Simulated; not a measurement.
# Calculated records

Some values are withheld and marked by numbers in brackets.

```json
{"subject": "Angle-resolved view of monolayer T-HfS2, strain -1 %", "lattice_ang": [[3.6033, 0.0, 0.0], [-1.8016, 3.1205, 0.0], [0.0, 0.0, 17.8588]], "atoms": [["S", 0.3333, 0.6667, 0.5806], ["Hf", 0.0, 0.0, 0.5], ["S", 0.6667, 0.3333, 0.4194]], "method": "DFT, PBEsol, plane-wave PAW, scalar-relativistic; PAW set soft_1", "program": "unnamed code", "settings_of_one_run": "cutoff 420 eV, 12×12×1 k-mesh, Fermi-Dirac occupations, smearing width 0.02 eV, photon energies (21.2, 40.8, 250, 1486.7, 5414.7) eV, gaussian fwhm 0.35 eV, lorentzian fwhm at zero 0.05 eV, lorentzian slope 0.08 eV per eV, sample temperature 300 K, light unpolarised, analyser angle 60 deg from the beam (unpolarised) or the polarisation (linear), emission gaussian fwhm 0.3 eV, DOS method Gaussian, spectral half width 0.15 eV, supercell matrix ([1, 0, 0], [0, 1, 0], [0, 0, 1]), paw, PAW set soft 1", "cost": "2 runs, 5.8 s in all on 4 threads of Arm Neoverse V2, shared host (the runs of this entry)", "notes": "Spin–orbit coupling is left out, which matters for the heavy atoms here. The affinity uses the Kohn–Sham gap, which is too small, so the true affinity is lower and the true ionisation potential usually higher.", "results": {"ionisation_potential": "6.31 eV", "electron_affinity_kohn_sham": "[1]"}}
```

Fill in the bracketed values.

[1] electron affinity (Kohn–Sham) (HfS2): 5.18 eV. The valence top of monolayer T-HfS2, strain -1 % lies 6.31 eV below the vacuum and the lowest empty level 5.18 eV.

[Logs are printed without paths, hosts, clocks, repeated set-up lines and the standing remarks that a program may print on its own settings, such as how far it seeks lower states.]

[Hosts, paths, dates, database ids (printed as entryN), source tags and the programs' standing remarks are cut or masked in the printed files.]

[Maps of the electrostatic potential energy from the program leave out the sawtooth potential of an applied field or a dipole correction, so their vacuum need not be flat; work functions include it.]
